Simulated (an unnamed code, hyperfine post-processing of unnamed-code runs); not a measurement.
# LiMnP2O7: paramagnetic NMR shifts, part 2 of 2

How far does Mn shift the 7Li, 31P and 17O resonances of LiMnP2O7 at 320 K?

DFT, PBEsol+U, plane-wave PAW, default files, collinear spin, scalar-relativistic.

So far. Step 2 (All moments parallel): Spin density in the bc plane of the conventional cell at fractional x = 0.094, with atoms of P and O within 0.2 Å of it.

**3. Reversing single moments**

Above the ordering point the moments are not free: their couplings set the Weiss constant, which scales every shift. Reversing one ion measures these couplings, and shows at once how much of each shift that ion sends.

input.yaml reads:

```yaml
crystal:
  lattice:
    - [7.761013, -2.48928, 0.0]
    - [7.761013, 2.48928, 0.0]
    - [-3.191488, 0.0, 8.171263]
  atoms:
    - { symbol: Mn, position: [0.6001131008, 0.405801127, 0.535626846], spin: -3.3 }
    - { symbol: Mn, position: [0.405801127, 0.6001131008, 0.035626846], spin: 3.3 }
    - { symbol: P, position: [0.9422328531, 0.259432641, 0.3083307472] }
    - { symbol: P, position: [0.259432641, 0.9422328531, 0.8083307472] }
    - { symbol: P, position: [0.0574787534, 0.74951405, 0.6789847223] }
    - { symbol: P, position: [0.74951405, 0.0574787534, 0.1789847223] }
    - { symbol: O, position: [0.1522649331, 0.6603936851, 0.850405006] }
    - { symbol: O, position: [0.6928492602, 0.4987178425, 0.1976909216] }
    - { symbol: O, position: [0.007147484, 0.9964164971, 0.2110543955] }
    - { symbol: O, position: [0.4987178425, 0.6928492602, 0.6976909216] }
    - { symbol: O, position: [0.4991563392, 0.3131224222, 0.0762773011] }
    - { symbol: O, position: [0.8509783235, 0.3366483763, 0.4725109916] }
    - { symbol: O, position: [0.7931561375, 0.8610807842, 0.5957736103] }
    - { symbol: O, position: [0.3366483763, 0.8509783235, 0.9725109916] }
    - { symbol: O, position: [0.9964164971, 0.007147484, 0.7110543955] }
    - { symbol: O, position: [0.1515822531, 0.2055846568, 0.8290336803] }
    - { symbol: O, position: [0.2055846568, 0.1515822531, 0.3290336803] }
    - { symbol: O, position: [0.8610807842, 0.7931561375, 0.0957736103] }
    - { symbol: O, position: [0.3131224222, 0.4991563392, 0.5762773011] }
    - { symbol: O, position: [0.6603936851, 0.1522649331, 0.350405006] }
    - { symbol: Li, position: [0.4770348096, 0.1090866704, 0.4400417782] }
    - { symbol: Li, position: [0.1090866704, 0.4770348096, 0.9400417782] }
magnetization:
  spin_polarized: true
kpoints:
  mp_grid: { grid: [5, 5, 3] }
scf:
  lower_state_search: "off"
  occupations: { method: fermi_dirac, width: 0.02 }
hamiltonian:
  xc: pbesol
  hubbard: [{ species: Mn, l: d, u_eff: 5 }]
output:
  efg:
    contact_densities: true
    quadrupole_moments_barn: { Mn: 0.33, O: -0.02558, Li: -0.0401 }
  forces: false
```

Run with:

```sh
$ dft run input.yaml --threads 4 --pin off --max-ram 16384MiB --backend cpu --events-out ev --progress --plain --runs-dir out
```

What it wrote:

```text
[a pick of lines, long numbers rounded; other set-up, energy and force rows are left out]
[...]
atom   1  Mn V_zz =    +6.424547   η = 0.2861   by run symmetry: allowed   C_q = +51.2638 MHz
[...]
atom   2  Mn V_zz =    +6.424539   η = 0.2861   by run symmetry: allowed   C_q = +51.2637 MHz
[...]
atom   3  P  V_zz =    +6.631158   η = 0.7348   by run symmetry: allowed
[...]
atom   4  P  V_zz =    +6.631158   η = 0.7348   by run symmetry: allowed
[...]
atom   5  P  V_zz =    -5.727136   η = 0.9543   by run symmetry: allowed
[...]
atom   6  P  V_zz =    -5.727136   η = 0.9543   by run symmetry: allowed
[...]
atom   7  O  V_zz =   +10.038769   η = 0.5926   by run symmetry: allowed   C_q = -6.2092 MHz
[...]
atom   8  O  V_zz =   +10.708558   η = 0.3010   by run symmetry: allowed   C_q = -6.6235 MHz
[...]
atom   9  O  V_zz =   -10.756606   η = 0.9578   by run symmetry: allowed   C_q = +6.6532 MHz
[...]
atom  12  O  V_zz =   +10.385890   η = 0.4393   by run symmetry: allowed   C_q = -6.4239 MHz
[...]
atom  13  O  V_zz =    +7.810691   η = 0.1825   by run symmetry: allowed   C_q = -4.8311 MHz
[...]
atom  14  O  V_zz =   +10.385891   η = 0.4393   by run symmetry: allowed   C_q = -6.4239 MHz
[...]
atom  15  O  V_zz =   -10.756606   η = 0.9578   by run symmetry: allowed   C_q = +6.6532 MHz
[...]
atom  16  O  V_zz =    +8.038264   η = 0.2206   by run symmetry: allowed   C_q = -4.9718 MHz
[...]
atom  17  O  V_zz =    +8.038263   η = 0.2206   by run symmetry: allowed   C_q = -4.9718 MHz
[...]
atom  18  O  V_zz =    +7.810691   η = 0.1825   by run symmetry: allowed   C_q = -4.8311 MHz
[...]
atom  19  O  V_zz =   +10.176652   η = 0.5213   by run symmetry: allowed   C_q = -6.2945 MHz
[...]
atom  20  O  V_zz =   +10.038769   η = 0.5926   by run symmetry: allowed   C_q = -6.2092 MHz
[...]
atom  21  Li V_zz =    -0.234889   η = 0.5406   by run symmetry: allowed   C_q = +0.2278 MHz
[...]
atom  22  Li V_zz =    -0.234889   η = 0.5406   by run symmetry: allowed   C_q = +0.2278 MHz
[...]
Occupation matrices written to <dir>
```

The job ended after 2 min (4 threads of Arm Neoverse V1, shared host; peak memory 2.4 GiB).

The parallel state has -18962.3831 eV at zero smearing. Each flip reverses one ion with all its periodic images. It gives an energy and, by half the change of the contact field, the share of that set of ions in each shift at 320 K (ppm; atoms of one site can get unlike shares):

```csv
atom reversed,energy (eV),change (meV),Li,P(1),P(2),O(1),O(2),O(3),O(4)
Mn1,-18962.3927,-9.6,-60 / 127,3460 / 4440,3030 / 3360,-2150 / 325,-2310 / 277,961 / 9710,-2170 / 254
```

In mean-field theory Θ = ΔE (S + 1) / (6 S k_B): Θ = -28 K. Couplings between an ion and its own images are missing, and in this cell images lie no farther than 1.2 times the shortest distance between magnetic ions, so couplings that may matter are lost and this Θ is not relied on. Θ = 0 is used for the shifts.

**4. Other levels of theory**

Spin transfer to the ligands hangs on how far the functional delocalises the open shell, so other levels show how much the fields depend on it.

Contact fields (T) with all moments parallel; times on 4 threads of Arm Neoverse V1, shared host. Each level takes the cutoff that its files ask for.

```csv
level,moment (μB),time,Li,P(1),P(2),O(1),O(2),O(3)
PBEsol +U Mn 5 eV,8.00,96 s,0.0159,1.88,1.52,-0.434,-0.485,2.54
r2SCAN,8.00,2.8 min,0.0189,1.64,1.38,0.600,0.810,3.64
LDA +U Mn 3 eV,8.00,83 s,0.0239,1.58,1.31,-0.355,-0.408,2.84
```

**5. Shifts at temperature**

The shift is δ = B · g μB (S + 1) / (3 k_B (T − Θ)) with g = 2; at 320 K and Θ = 0 K one tesla gives 4198 ppm. The anisotropy is a sum over point dipoles on the Mn ions, scaled alike; on atoms bound to Mn, spin in their own p shell adds an anisotropy that this leaves out.

```csv
site,nucleus,δ_iso (ppm),with the calculated Θ,reduced anisotropy (ppm),asymmetry
Li,7Li,67,61,1260,0.04
P(1),31P,7910,7280,-710,0.34
P(2),31P,6400,5880,-673,0.33
O(1),17O,-1820,-1680,3990,0.09
O(2),17O,-2040,-1870,4290,0.09
O(3),17O,10700,9820,2220,0.77
O(4),17O,-1920,-1760,4050,0.09
O(5),17O,-762,-701,4420,0.09
O(6),17O,11,11,547,0.41
O(7),17O,463,426,517,0.49
```

The reduced anisotropy is δ_zz − δ_iso, with zz the principal value farthest from δ_iso. The Weiss constant adds its own doubt: exchange couplings from semilocal functionals with a U can miss even their sign, and a Θ lower by 100 K would lower every shift by 24 %.

7Li MAS at 9.4 T (155.6 MHz), 20 kHz, 320 K; contact and dipolar shift alone, no orbital or quadrupolar part; lines under 1.5 % of the strongest are left out. Lines of the NMR spectrum (strongest = 100):

```csv
position (ppm),label,intensity
-833.4,Li -7,3.1
-704.8,Li -6,11
-576.2,Li -5,45
-447.7,Li -4,100
-319.1,Li -3,84
-190.5,Li -2,57
-61.9,Li -1,21
66.6,Li centre,30
195.2,Li +1,37
323.8,Li +2,33
452.4,Li +3,22
580.9,Li +4,31
709.5,Li +5,16
838.1,Li +6,30
966.6,Li +7,28
1095.2,Li +8,21
1223.8,Li +9,12
1352.4,Li +10,5.5
1480.9,Li +11,2.1
```

31P MAS at 9.4 T (162.2 MHz), 20 kHz, 320 K; contact and dipolar shift alone, no orbital or quadrupolar part; lines under 1.5 % of the strongest are left out. NMR lines, with heights relative to the strongest:

```csv
position (ppm),label,intensity
5655.3,P(2) -6,4.9
5778.6,P(2) -5,14
5901.9,P(2) -4,30
6025.3,P(2) -3,40
6148.6,P(2) -2,44
6271.9,P(2) -1,22
6395.3,P(2) centre,56
6518.6,P(2) +1,81
6641.9,P(2) +2,100
6765.2,P(2) +3,40
6888.6,P(2) +4,11
7011.9,P(2) +5,2.6
7044.3,P(1) -7,2.0
7167.6,P(1) -6,6.6
7290.9,P(1) -5,17
7414.3,P(1) -4,33
7537.6,P(1) -3,39
7660.9,P(1) -2,38
7784.3,P(1) -1,25
7907.6,P(1) centre,52
8030.9,P(1) +1,72
8154.3,P(1) +2,100
8277.6,P(1) +3,47
8400.9,P(1) +4,14
8524.3,P(1) +5,3.6
```

**6. What came out**

| Item | Value |
| --- | --- |
| spin of Mn | 2.00 |
| Weiss constant, mean field (rough, not used) | -28 K |
| 7Li contact shift at 320 K, Θ = 0 K | 67 ppm |
| 31P contact shift at 320 K, Θ = 0 K | 7910, 6400 ppm |
| 17O contact shift at 320 K, Θ = 0 K | -1820, -2040, 10700, -1920, -762, 11, 463 ppm |

At 320 K the Mn moments shift 7Li on Li by 67 ppm, 31P on P(1) by 7910 ppm, 31P on P(2) by 6400 ppm, 17O on O(1) by -1820 ppm, 17O on O(2) by -2040 ppm and 17O on O(3) by 10700 ppm, scaled with a pure Curie law. No measured Weiss constant is at hand, and the one from single flips is too rough to scale with, so the shifts are given for a pure Curie law; each 30 K of Θ would move them by about 9 %. The calculated Θ of -28 K would multiply them by 0.92. Over the levels shown that keep the moment, the field at Li runs from 0.0159 T (PBEsol +U Mn 5 eV) to 0.0239 T (LDA +U Mn 3 eV); among the sites in the table it changes sign at O(1) and O(2). On O(1) and O(2) the levels differ even in sign, so neither size nor sign of that shift is settled. 1 further run of this session (trial settings, or flips that did not finish) is not shown. All this holds only well above the ordering temperature and the strongest exchange, neither of which is computed. The orbital (chemical) shift and the pseudocontact shift from g anisotropy are not included. For anions bound to the magnetic ion the point-dipole anisotropy lacks the spin in their own p orbitals, and their lines are broad and relax fast. On O(1), O(2), O(4), O(5), O(6) and O(7) total and valence fields differ by over a quarter of the total (by up to 102 times the total); that core part hangs on the functional and on the program's treatment of the cores, and where it exceeds the total neither size nor sign of the shift is settled. The dipole sum is for a spherical crystallite; bulk susceptibility, which broadens real lines, and quadrupolar couplings are left out.

[Logs are printed without paths, hosts, clocks, repeated set-up lines and the standing remarks that a program may print on its own settings, such as how far it seeks lower states.]

[Hosts, paths, dates, database ids (printed as entryN), source tags and the programs' standing remarks are cut or masked in the printed files.]
